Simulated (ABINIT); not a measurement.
An input for ABINIT 10.8.3 (FeS2 (Marcasite)):

```
acell 3*1.0 Angstrom
rprim 
  4.444600000000 0.000000000000 0.000000000000
  0.000000000000 5.424600000000 0.000000000000
  0.000000000000 0.000000000000 3.386400000000
ntypat 2
znucl 26 16
natom 6
typat 1 1 2 2 2 2
xred 
  0.000000000000 0.000000000000 0.000000000000
  0.500000000000 0.500000000000 0.500000000000
  0.200400000000 0.378700000000 0.000000000000
  0.799600000000 0.621300000000 0.000000000000
  0.700400000000 0.121300000000 0.500000000000
  0.299600000000 0.878700000000 0.500000000000
pp_dirpath "pseudos"
pseudos "Fe.upf, S.upf"
ecut 41
ngkpt 4 2 4
nshiftk 1
shiftk 0 0 0
kptopt 1
chksymbreak 0
istwfk *1
occopt 1
irdwfk 1
optdriver 4
nband 127
gwcalctyp 10
ecutsigx 41
symsigma 1
nkptgw 18
kptgw 
  0.0000000000 0.0000000000 0.0000000000
  0.2500000000 0.0000000000 0.0000000000
  0.5000000000 0.0000000000 0.0000000000
  0.0000000000 0.5000000000 0.0000000000
  0.2500000000 0.5000000000 0.0000000000
  0.5000000000 0.5000000000 0.0000000000
  0.0000000000 0.0000000000 0.2500000000
  0.2500000000 0.0000000000 0.2500000000
  0.5000000000 0.0000000000 0.2500000000
  0.0000000000 0.5000000000 0.2500000000
  0.2500000000 0.5000000000 0.2500000000
  0.5000000000 0.5000000000 0.2500000000
  0.0000000000 0.0000000000 0.5000000000
  0.2500000000 0.0000000000 0.5000000000
  0.5000000000 0.0000000000 0.5000000000
  0.0000000000 0.5000000000 0.5000000000
  0.2500000000 0.5000000000 0.5000000000
  0.5000000000 0.5000000000 0.5000000000
bdgw 
  13 36
  13 36
  13 36
  13 36
  13 36
  13 36
  13 36
  13 36
  13 36
  13 36
  13 36
  13 36
  13 36
  13 36
  13 36
  13 36
  13 36
  13 36
ecuteps 4.8
irdscr 1
ppmodel 1
indata_prefix "in"
outdata_prefix "out"
tmpdata_prefix "tmp"
```

```sh
OMP_NUM_THREADS=1 mpirun -n 16 abinit run.abi > log
```

Q: Estimate wall time and host memory on 16 MPI ranks of Arm Neoverse V2, shared host.

It took 6.1 min; on shared hardware allow 3.1 min to 12 min. Peak host memory was 18 GiB.

[Paths, hosts, dates, memory and timing lines, banners, echoed tables and standing remarks are left out of the program output.]

[Logs are printed without paths, hosts, clocks, repeated set-up lines and the standing remarks that a program may print on its own settings, such as how far it seeks lower states.]

[Runs of the session that timed out or met a known fault of the program may be left out.]

[Hosts, paths, dates, database ids (printed as entryN), source tags and the programs' standing remarks are cut or masked in the printed files.]

[G0W0 gaps are taken among the corrected bands and points alone; a level outside them can change the order at an edge.]

[Where the unnamed code stands beside ABINIT at settings called matched, ABINIT's density can come from a denser mesh and the files from another edition; pairs whose starting gaps differed by over 0.03 eV were left out, so agreement reads better than it is.]
